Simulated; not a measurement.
Entries from a set of simulations; values are calculated unless marked as measured.

### Relaxing glassy 87SiO2-4Na2O-4ZnO-4SrO (mol %) (67 atoms)

The cell holds 67 atoms: 20 Si, 2 Na, 1 Zn, 1 Sr and 43 O. Its edges and angles: a = 9.749 Å, b = 9.749 Å, c = 9.749 Å, α = 90.0°, β = 90.0°, γ = 90.0°. 67 atoms (20 Si, 2 Na, 1 Zn, 1 Sr, 43 O) placed at random at 2.44 g/cm^3, melted at 4000 K for 10 ps at fixed volume with the Morse and Coulomb pair potential with partial charges (Pedone, Malavasi, Menziani, Cormack and Segre, J. Phys. Chem. B 110, 11780 (2006)). Quenched from 4000 K to 300 K at 50 K/ps and fixed volume, held 10 ps at zero pressure.; then relaxed.

```
method                                           : Kohn-Sham DFT, PBE, PAW (set soft_2), plane waves
program                                          : unnamed code
settings of one run                              : cutoff 420 eV, 1×1×1 k-mesh, fixed occupations
cost                                             : 5 runs, 84 s in all on 4 threads of AMD EPYC 9R45, shared host (the runs of this entry)
notes                                            : One k-point samples the zone, so gaps and level spacings can miss the band edges. The program’s warnings: xc potential rough in thin density. Between filled and empty levels lie 3.55 eV (at Γ alone); a semilocal functional tends to put such gaps too low. In a disordered cell it changes from sample to sample, and tail or defect levels can set it.
energy change in the relaxation                  : -78.94 meV/atom
r.m.s. displacement                              : 0.281 Å
largest displacement                             : 1.021 Å
free energy per atom                             : -701.8243 eV/atom
pressure                                         : 1.252 GPa
r.m.s. force component                           : 0.00988 eV/Å
spacing of highest filled and lowest empty level : 3.55 eV
wall time of the 4 DFT runs                      : 84 s
```

Relaxation lowers the energy by 78.9 meV/atom and moves atoms by 0.28 Å r.m.s.; the r.m.s. force component goes from 1.4 to 0.0099 eV/Å, the pressure goes from 4.7 to 1.3 GPa, and the gap from 2.65 to 3.55 eV. From the first step to the last the energy fell by 5.289 eV, and the largest move was 1.02 Å (Zn23).

[Logs are printed without paths, hosts, clocks, repeated set-up lines and the standing remarks that a program may print on its own settings, such as how far it seeks lower states.]

[Hosts, paths, dates, database ids (printed as entryN), source tags and the programs' standing remarks are cut or masked in the printed files.]
